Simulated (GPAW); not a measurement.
# CuTe (Immm): the Te K absorption edge

Aim: the near-edge shape at the Te K edge of CuTe (Immm), and what the core hole does to it.

Main program and level: GPAW 26.7.0; X-ray absorption from dipole matrix elements to empty bands, plane-wave PAW LDA.

### 1. The starting structure

It takes space group Immm (No. 71, orthorhombic). Conventional cell: a = 3.897 Å, b = 4.030 Å, c = 5.282 Å, α = 90.00°, β = 90.00°, γ = 90.00°. Nearest to Te lie 6 Cu at 2.64 to 2.80 Å. Nearest to Cu lie 6 Te at 2.64 to 2.80 Å. Farther neighbours and most contacts between anions are not listed.

### 2. The field without a hole

The ground state comes first: it tells whether the system has a gap, which decides how the excited electron is treated.

File scf.py:

```python
import numpy as np
from ase import Atoms
from ase.parallel import parprint, paropen
from gpaw import GPAW, PW, FermiDirac, Mixer, MixerDif, setup_paths
from gpaw.test import gen
setup_paths.insert(0, '.')
gen('Te', name='nch1s', xcname='LDA', corehole=(1, 0, 0), write_xml=True)
from gpaw.mpi import world
world.barrier()

atoms = Atoms('TeCu',
    cell=[[-1.94838, 2.014965, 2.641155],
     [1.94838, -2.014965, 2.641155],
     [1.94838, 2.014965, -2.641155]],
    scaled_positions=[[0.5, 0, 0.5],
     [0, 0.5, 0.5]],
    pbc=True)
atoms.calc = calc = GPAW(legacy_gpaw=True, mode=PW(430), xc='LDA', setups={0: 'nch1s'},
    kpts={'size': (9, 9, 9), 'gamma': True}, occupations=FermiDirac(0.05),
    charge=0, mixer=Mixer(0.1, 5, 50), maxiter=150,
    convergence={'density': 0.0001}, txt='scf.txt')
energy = atoms.get_potential_energy() + calc.get_reference_energy()
ef = calc.get_fermi_level()
out = dict(energy=energy, fermi=ef, forces=atoms.get_forces().tolist())
parprint(f'all-electron energy {energy:.4f} eV, Fermi level {ef:.4f} eV')
ev = np.array([[calc.get_eigenvalues(k, s) for k in range(len(calc.get_ibz_k_points()))] for s in range(calc.get_number_of_spins())])
out['homo'], out['lumo'], out['counts'] = ev[ev < ef].max(), ev[ev > ef].min(), sorted(set((ev < ef).sum((0, 2)).tolist()))
out['filled'] = (ev[:, 0] < ef).sum(1).tolist()
import json
with paropen('out.json', 'w') as f:
    json.dump(out, f)
```

Command:

```sh
$ OMP_NUM_THREADS=1 mpirun -n 4 gpaw python scf.py
```

Numbers of over 12 decimals in the logs are rounded to 6 here.

Output:

```text
Input parameters:
  convergence: {density: 0.0001}
  kpts: {gamma: True,
         size: (9, 9, 9)}
  maxiter: 150
  mixer: {backend: pulay,
          beta: 0.1,
          method: separate,
          nmaxold: 5,
          weight: 50}
  mode: {ecut: 430.0,
         name: pw}
  occupations: {fixmagmom: False,
                name: fermi-dirac,
                width: 0.05}
  setups: {0: nch1s}

Initialize ...

[... PAW data sets ...]

Reference energy: -229588.593191  # eV

Spin-paired calculation

[... convergence settings ...]
Symmetries present (total): 8
  [... symmetry matrices ...]

729 k-points: 9 x 9 x 9 Monkhorst-Pack grid
125 k-points in the irreducible part of the Brillouin zone
       k-points in crystal coordinates                weights
   0:     0.00000000    0.00000000    0.00000000          1/729
   1:     0.11111111   -0.11111111   -0.11111111          2/729
   2:     0.11111111   -0.11111111    0.00000000          4/729
   3:     0.11111111   -0.11111111    0.11111111          2/729
   4:     0.11111111    0.00000000   -0.11111111          4/729
   5:     0.11111111    0.00000000    0.00000000          4/729
   6:     0.11111111    0.11111111   -0.11111111          2/729
   7:     0.22222222   -0.22222222   -0.22222222          2/729
   8:     0.22222222   -0.22222222   -0.11111111          4/729
   9:     0.22222222   -0.22222222    0.00000000          4/729
          ...
 124:     0.44444444    0.44444444    0.44444444          8/729

Wave functions: Plane wave expansion
  Cutoff energy: 430.000 eV
  Number of coefficients (min, max): 818, 856
  Pulay-stress correction: 0.000000 eV/Ang^3 (de/decut=0.000000)
  Using FFTW library
  Wavefunction extrapolation:
    Improved wavefunction reuse through dual PAW basis

Occupation numbers: Fermi-Dirac:
  width: 0.0500  # eV

Eigensolver
   Davidson(niter=2)

Densities:
  Coarse grid: 20*20*20 grid
  Fine grid: 40*40*40 grid
  Total Charge: 0.000000

Density mixing:
  Method: separate
  Backend: pulay
  Linear mixing parameter: 0.1
  old densities: 5
  Width of damping distribution: 1.1
  Damping of long wavelength oscillations: 50

[... Hamiltonian set-up ...]
Number of atoms: 2
Number of atomic orbitals: 13
Number of bands in calculation: 13
Number of valence electrons: 17
Bands to converge: occupied

... initialized

Initializing position-dependent things.

Density initialized from atomic densities
Creating initial wave functions:
  13 bands from LCAO basis set

         Te
            Cu

Atomic positions and initial magnetic moments

Positions:
   0 Te     0.000000    2.014965    0.000000    ( 0.0000,  0.0000,  0.0000)
   1 Cu     1.948380    0.000000    0.000000    ( 0.0000,  0.0000,  0.0000)

Unit cell:
           periodic     x           y           z      points  spacing
  1. axis:    yes   -1.948380    2.014965    2.641155    20     0.1602
  2. axis:    yes    1.948380   -2.014965    2.641155    20     0.1568
  3. axis:    yes    1.948380    2.014965   -2.641155    20     0.1401

  Lengths:   3.851229   3.851229   3.851229
  Angles:  119.216287 116.905645  93.403632

Effective grid spacing dv^(1/3) = 0.1731

iter:   1    -9.250052
iter:   2    -8.515147   -1.28  -1.30
iter:   3    -8.365846   -1.24  -1.48
iter:   4    -8.358512   -2.78  -1.63
iter:   5    -8.341986   -2.60  -1.78
iter:   6    -8.346583   -2.57  -2.40
iter:   7    -8.340807c  -3.04  -2.50
iter:   8    -8.340869c  -4.04  -3.22
iter:   9    -8.340826c  -5.87  -3.32
iter:  10    -8.340783c  -5.41  -3.26
iter:  11    -8.340781c  -6.42  -4.06c
iter:  12    -8.340781c  -7.95c -4.35c

Converged after 12 iterations.

Dipole moment: (0.000000, -0.000000, -0.000000) |e|*Ang

Energy contributions relative to reference atoms: (reference = -229588.593191)

Kinetic:         -6.342779
Potential:       +4.195902
External:        +0.000000
XC:              -6.356302
Entropy (-ST):   -0.009840
Local:           +0.167318
SIC:             +0.000000
--------------------------
Free energy:     -8.345701
Extrapolated:    -8.340781

Showing only first 2 kpts
 Kpt  Band  Eigenvalues  Occupancy
  0     6      6.73256    1.99462
  0     7      6.99371    1.33267
  0     8      7.32421    0.00536
  0     9      9.99691    0.00000

  1     6      5.61290    2.00000
  1     7      6.23362    2.00000
  1     8      7.58076    0.00003
  1     9     11.69903    0.00000

Fermi level: 7.02830

No gap
No difference between direct/indirect transitions

Forces in eV/Ang:
  0 Te    0.00000    0.00000   -0.00000
  1 Cu    0.00000    0.00000    0.00000
Scalar-relativistic atomic LDA calculation for Te (Tellurium, Z=52)
Core hole in 1s state (1s occupation: 2.0)
750 radial gridpoints.
|------------------------------------------------|
|------------------------------------------------|
[... the atom generator's iteration count ...]

Energy contributions:
-------------------------
Kinetic:    +7100.534129
XC:          -169.800295
Potential: -13716.036721
-------------------------
Total:      -6785.302887

state      eigenvalue         ekin         rmax
-----------------------------------------------
1s^2.0 : -1159.499364  1477.979927        0.018
2s^2.0 :  -177.914127   308.802860        0.102
2p^6.0 :  -159.964965   291.747787        0.081
3s^2.0 :   -35.388430    89.168305        0.293
3p^6.0 :   -29.529919    82.706717        0.286
3d^10.0:   -20.591878    75.475207        0.238
4s^2.0 :    -6.020315    25.005627        0.701
4p^6.0 :    -4.197418    21.412968        0.737
4d^10.0:    -1.532718    15.146638        0.811
5s^2.0 :    -0.563619     3.926703        1.785
5p^4.0 :    -0.224650     2.336002        2.157
-----------------------------------------------
(units: Bohr and Hartree)

Generating PAW setup
Kinetic energy of the core from tauc = 7301.608833
Cutoffs:
rc(s)=2.230
rc(p)=2.260
rc(d)=2.340
rc(vbar)=2.160
rc(comp)=2.160
rc(nct)=2.340

Kinetic energy of the core states: 7083.336716
Charge: 0.0
Core electrons: 46.0
Valence electrons: 6.0
Pseudo-core charge: 1.904437
Shape function alpha=2.143
Pseudo-electron charge 8.604208
state    eigenvalue         norm
--------------------------------
5s(2) :    -0.563619     1.261507
*s    :     0.436381
5p(4) :    -0.224650     1.044190
*p    :     0.775350
*d    :     0.000000
--------------------------------

Diagonalizing with gridspacing h=0.050

state   all-electron     PAW
-------------------------------
5s:      -0.563619    -0.566817
5p:      -0.224650    -0.225887
*d:                    0.033165
*f:                    0.071329
-------------------------------
all-electron energy -229596.9340 eV, Fermi level 7.0283 eV
```

It took 8.5 s on 4 MPI ranks of Arm Neoverse V2, shared host; peak memory 0.17 GiB; 30 s of CPU time.

The mesh shows no gap, so the system is treated as a metal and the core electron is put at the Fermi level (neutral cell).

### 3. Spectrum without a core hole, Te atom 1

Without a hole the spectrum is the empty density of states of the right symmetry on the absorber, weighted by matrix elements. It needs only the small cell and serves as the baseline. The data set with a hole of occupation 0 only carries the core orbital.

The absorber has 2 Cu at 2.64 Å and 4 Cu at 2.80 Å (distorted octahedral, site symmetry mmm).

File xas.py:

```python
import numpy as np
from ase import Atoms
from ase.parallel import parprint, paropen
from gpaw import GPAW, PW, FermiDirac, Mixer, MixerDif, setup_paths
from gpaw.test import gen
setup_paths.insert(0, '.')
gen('Te', name='nch1s', xcname='LDA', corehole=(1, 0, 0), write_xml=True)
from gpaw.mpi import world
world.barrier()

atoms = Atoms('TeCu',
    cell=[[-1.94838, 2.014965, 2.641155],
     [1.94838, -2.014965, 2.641155],
     [1.94838, 2.014965, -2.641155]],
    scaled_positions=[[0.5, 0, 0.5],
     [0, 0.5, 0.5]],
    pbc=True)
atoms.calc = calc = GPAW(legacy_gpaw=True, mode=PW(430), xc='LDA', setups={0: 'nch1s'},
    kpts={'size': (12, 12, 12), 'gamma': True}, occupations=FermiDirac(0.1),
    charge=0, mixer=Mixer(0.1, 5, 50), maxiter=150,
    convergence={'density': 0.0001}, txt='scf.txt')
energy = atoms.get_potential_energy() + calc.get_reference_energy()
ef = calc.get_fermi_level()
out = dict(energy=energy, fermi=ef, forces=atoms.get_forces().tolist())
parprint(f'all-electron energy {energy:.4f} eV, Fermi level {ef:.4f} eV')
ev = np.array([[calc.get_eigenvalues(k, s) for k in range(len(calc.get_ibz_k_points()))] for s in range(calc.get_number_of_spins())])
out['homo'], out['lumo'], out['counts'] = ev[ev < ef].max(), ev[ev > ef].min(), sorted(set((ev < ef).sum((0, 2)).tolist()))
out['filled'] = (ev[:, 0] < ef).sum(1).tolist()

from ase.units import Ha
from gpaw.xas import dipole_matrix_elements
nb = int(calc.get_number_of_electrons() / 2) + 28
top = nb
nscf = calc.fixed_density(kpts={'size': (7, 7, 7), 'gamma': True},
    convergence={'eigenstates': 1.0}, txt='nscf.txt')
nscf.diagonalize_full_hamiltonian(nbands=nb)
cell = atoms.cell.array
ops = [cell.T @ U.T @ np.linalg.inv(cell.T) for U in nscf.wfs.kd.symmetry.op_scc]
E = np.arange(-25, 34, 0.1)
fwhm = np.interp(E, [4, 25], [9.89, 9.89])
Y, X, zero, highest = 0, 0, 1e9, 1e9
for spin in range(nscf.get_number_of_spins()):
    wfs = nscf.wfs
    A = dipole_matrix_elements(wfs.setups[0])
    eps = np.zeros((wfs.kd.nibzkpts, nb))
    d = np.zeros((3, A.shape[1], wfs.kd.nibzkpts, nb), complex)
    for kpt in wfs.kpt_u:
        if kpt.s == spin and 0 in kpt.P_ani:
            eps[kpt.k] = kpt.eps_n * Ha
            d[:, :, kpt.k] = (kpt.weight * wfs.nspins / 2) ** 0.5 * np.inner(A, kpt.P_ani[0])
    world.sum(eps)
    world.sum(d)
    T = np.einsum('amkn,bmkn->abkn', d, d.conj()).real
    T = sum(np.einsum('ai,ijkn,bj->abkn', R, T, R) for R in ops) / len(ops)
    empty = eps > ef
    zero, highest = min(zero, eps[empty].min()), min(highest, eps[:, top - 1].min())
    lines = [(eps, T, empty)] if spin == 0 else lines + [(eps, T, empty)]
for eps, T, empty in lines:
    f = np.einsum('aakn->akn', T).reshape(3, -1)
    x = eps.ravel() - zero
    w = np.interp(x, E, fwhm) / 2.35482
    g = np.exp(-0.5 * ((E[:, None] - x) / w) ** 2) / (w * (2 * np.pi) ** 0.5)
    Y = Y + (f * empty.ravel()) @ g.T
    X = X + (f * ~empty.ravel()) @ g.T
out.update(E=E.round(2).tolist(), xas=Y.tolist(), xes=X.tolist(), zero=zero, valid=highest - zero, nk=len(eps), nb=nb)
for i in range(0, len(E), 10):
    parprint(f'{E[i]:7.2f}', *(f'{v:10.3e}' for v in Y[:, i]))
import json
with paropen('out.json', 'w') as f:
    json.dump(out, f)
```

Command:

```sh
$ OMP_NUM_THREADS=1 mpirun -n 4 gpaw python xas.py
```

Output:

```text
Input parameters:
  convergence: {density: 0.0001}
  kpts: {gamma: True,
         size: (12, 12, 12)}
  maxiter: 150
  mixer: {backend: pulay,
          beta: 0.1,
          method: separate,
          nmaxold: 5,
          weight: 50}
  mode: {ecut: 430.0,
         name: pw}
  occupations: {fixmagmom: False,
                name: fermi-dirac,
                width: 0.1}
  setups: {0: nch1s}

Initialize ...

[...]
*p    :     0.775350
*d    :     0.000000
--------------------------------

Diagonalizing with gridspacing h=0.050

state   all-electron     PAW
-------------------------------
5s:      -0.563619    -0.566817
5p:      -0.224650    -0.225887
*d:                    0.033165
*f:                    0.071329
-------------------------------
all-electron energy -229596.9431 eV, Fermi level 6.9822 eV
[...]
32.00  1.236e-08  1.176e-08  1.152e-08
  33.00  1.138e-08  1.077e-08  1.061e-08
[key lines of the parts left out:]
Converged after 13 iterations.
Dipole moment: (0.000000, -0.000000, -0.000000) |e|*Ang
Free energy:     -8.366545
Fermi level: 6.98217
```

Wall time 31 s (4 MPI ranks); peak memory 0.28 GiB.

The Te K spectrum, Te atom 1, no core hole (energy from the lowest empty level; intensity scaled to a mean of 1 over the first 20 eV; polarised curves are means over the symmetry-equivalent atoms):

| E (eV) | isotropic | ε ∥ x | ε ∥ y | ε ∥ z |
| --- | --- | --- | --- | --- |
| -2.0 | 0.41 | 0.42 | 0.43 | 0.37 |
| -1.0 | 0.50 | 0.52 | 0.53 | 0.46 |
| 0.0 | 0.60 | 0.62 | 0.63 | 0.55 |
| 1.0 | 0.70 | 0.71 | 0.73 | 0.65 |
| 2.0 | 0.79 | 0.80 | 0.83 | 0.74 |
| 3.0 | 0.88 | 0.89 | 0.92 | 0.83 |
| 4.0 | 0.96 | 0.97 | 1.00 | 0.91 |
| 5.0 | 1.04 | 1.04 | 1.07 | 1.00 |
| 6.0 | 1.11 | 1.10 | 1.14 | 1.08 |
| 7.0 | 1.16 | 1.15 | 1.18 | 1.15 |
| 8.0 | 1.20 | 1.19 | 1.21 | 1.20 |
| 9.0 | 1.22 | 1.20 | 1.22 | 1.24 |
| 10.0 | 1.22 | 1.19 | 1.20 | 1.26 |
| 11.0 | 1.19 | 1.16 | 1.16 | 1.25 |
| 12.0 | 1.15 | 1.12 | 1.11 | 1.23 |
| 13.0 | 1.10 | 1.06 | 1.06 | 1.18 |
| 14.0 | 1.04 | 1.01 | 0.99 | 1.12 |
| 15.0 | 0.98 | 0.95 | 0.94 | 1.06 |
| 16.0 | 0.93 | 0.90 | 0.89 | 1.00 |
| 17.0 | 0.88 | 0.86 | 0.85 | 0.94 |
| 18.0 | 0.85 | 0.83 | 0.83 | 0.90 |
| 19.0 | 0.83 | 0.81 | 0.81 | 0.86 |
| 20.0 | 0.82 | 0.81 | 0.81 | 0.84 |
| 21.0 | 0.82 | 0.81 | 0.82 | 0.83 |
| 22.0 | 0.83 | 0.83 | 0.84 | 0.83 |
| 23.0 | 0.85 | 0.85 | 0.86 | 0.84 |
| 24.0 | 0.87 | 0.87 | 0.89 | 0.85 |
| 25.0 | 0.90 | 0.90 | 0.92 | 0.87 |
| 26.0 | 0.92 | 0.93 | 0.94 | 0.89 |
| 27.0 | 0.94 | 0.96 | 0.96 | 0.91 |
| 28.0 | 0.95 | 0.97 | 0.96 | 0.92 |
| 29.0 | 0.95 | 0.98 | 0.96 | 0.92 |
| 30.0 | 0.93 | 0.96 | 0.93 | 0.90 |
| 31.0 | 0.90 | 0.93 | 0.89 | 0.87 |
| 32.0 | 0.84 | 0.88 | 0.84 | 0.82 |

Main maxima below 26 eV (height): 9.4 eV (1.22). A K edge sees empty p states on the absorber.

The same matrix elements for filled bands give the Te K emission of Te atom 1 (ground-state approximation; energy from the lowest empty level, largest value 1):

| E (eV) | emission |
| --- | --- |
| -24.00 | 0.00 |
| -23.25 | 0.00 |
| -22.50 | 0.00 |
| -21.75 | 0.00 |
| -21.00 | 0.00 |
| -20.25 | 0.00 |
| -19.50 | 0.00 |
| -18.75 | 0.00 |
| -18.00 | 0.01 |
| -17.25 | 0.01 |
| -16.50 | 0.01 |
| -15.75 | 0.02 |
| -15.00 | 0.03 |
| -14.25 | 0.05 |
| -13.50 | 0.07 |
| -12.75 | 0.10 |
| -12.00 | 0.14 |
| -11.25 | 0.20 |
| -10.50 | 0.26 |
| -9.75 | 0.34 |
| -9.00 | 0.42 |
| -8.25 | 0.52 |
| -7.50 | 0.62 |
| -6.75 | 0.71 |
| -6.00 | 0.80 |
| -5.25 | 0.88 |
| -4.50 | 0.95 |
| -3.75 | 0.99 |
| -3.00 | 1.00 |
| -2.25 | 0.99 |
| -1.50 | 0.95 |
| -0.75 | 0.89 |
| 0.00 | 0.82 |
| 0.75 | 0.73 |
| 1.50 | 0.63 |
| 2.25 | 0.53 |
| 3.00 | 0.44 |

Emission maxima: -3.0 eV (1.00).

### 4. Supercell without a hole, the energy reference

The photon energy needs a difference of total energies, so the cell and mesh of the coming hole run are first run without a hole.

scf.py, as its differences from that of step 2:

```diff
@@ -10,11 +10,21 @@
 
-atoms = Atoms('TeCu',
-    cell=[[-1.94838, 2.014965, 2.641155],
-     [1.94838, -2.014965, 2.641155],
-     [1.94838, 2.014965, -2.641155]],
-    scaled_positions=[[0.5, 0, 0.5],
-     [0, 0.5, 0.5]],
+atoms = Atoms('Te6Cu6',
+    cell=[[0, 4.02993, -5.28231],
+     [0, 4.02993, 5.28231],
+     [5.84514, -2.014965, -2.641155]],
+    scaled_positions=[[0.25, 0.25, 0],
+     [0.75, 0.41666667, 0.33333333],
+     [0.25, 0.58333333, 0.66666667],
+     [0.75, 0.75, 0],
+     [0.25, 0.91666667, 0.33333333],
+     [0.75, 0.08333333, 0.66666667],
+     [0, 0.16666667, 0.33333333],
+     [0.5, 0.33333333, 0.66666667],
+     [0, 0.5, 0],
+     [0.5, 0.66666667, 0.33333333],
+     [0, 0.83333333, 0.66666667],
+     [0.5, 0, 0]],
     pbc=True)
 atoms.calc = calc = GPAW(legacy_gpaw=True, mode=PW(430), xc='LDA', setups={0: 'nch1s'},
-    kpts={'size': (9, 9, 9), 'gamma': True}, occupations=FermiDirac(0.05),
+    kpts={'size': (3, 3, 3), 'gamma': True}, occupations=FermiDirac(0.1),
     charge=0, mixer=Mixer(0.1, 5, 50), maxiter=150,
```

Command:

```sh
$ OMP_NUM_THREADS=1 mpirun -n 4 gpaw python scf.py
```

Output:

```text
Input parameters:
  convergence: {density: 0.0001}
  kpts: {gamma: True,
         size: (3, 3, 3)}
  maxiter: 150
  mixer: {backend: pulay,
          beta: 0.1,
          method: separate,
          nmaxold: 5,
          weight: 50}
  mode: {ecut: 430.0,
         name: pw}
  occupations: {fixmagmom: False,
                name: fermi-dirac,
                width: 0.1}
  setups: {0: nch1s}

Initialize ...

[...]
<dir> UserWarning: Initial realspace grid (32,32,35) inconsistent with symmetries.
  warnings.warn(
<dir> UserWarning: Using symmetrized grid: (32,35,35).

  warnings.warn('Using symmetrized grid: ({},{},{}).\n'.format(*N_c))
<dir> UserWarning: Initial realspace grid (32,32,35) inconsistent with symmetries.
  warnings.warn(
<dir> UserWarning: Using symmetrized grid: (32,35,35).

  warnings.warn('Using symmetrized grid: ({},{},{}).\n'.format(*N_c))
all-electron energy -1377581.6543 eV, Fermi level 7.0841 eV
[key lines of the parts left out:]
Converged after 17 iterations.
Dipole moment: (-0.000000, 0.000000, -0.000000) |e|*Ang
Free energy:    -50.206463
Fermi level: 7.08407
```

The job ended after 25 s (4 MPI ranks; peak memory 0.25 GiB).

Reference energy: -1377581.654 eV with the cores included.

(Part 1 of 3 ends here.)

[Banner, clock and machine lines of the logs are left out without a mark of their own.]

[Logs are printed without paths, hosts, clocks, repeated set-up lines and the standing remarks that a program may print on its own settings, such as how far it seeks lower states.]

[Hosts, paths, dates, database ids (printed as entryN), source tags and the programs' standing remarks are cut or masked in the printed files.]

[Lists of maxima count a maximum above −3 eV only where it reaches 4 % of the highest in the window and stands out from its surroundings by 2 % of it (1.5 % where it reaches 55 %); shoulders and weaker maxima are passed over, and of the rest the first, up to two pre-edge ones and the few strongest are named.]
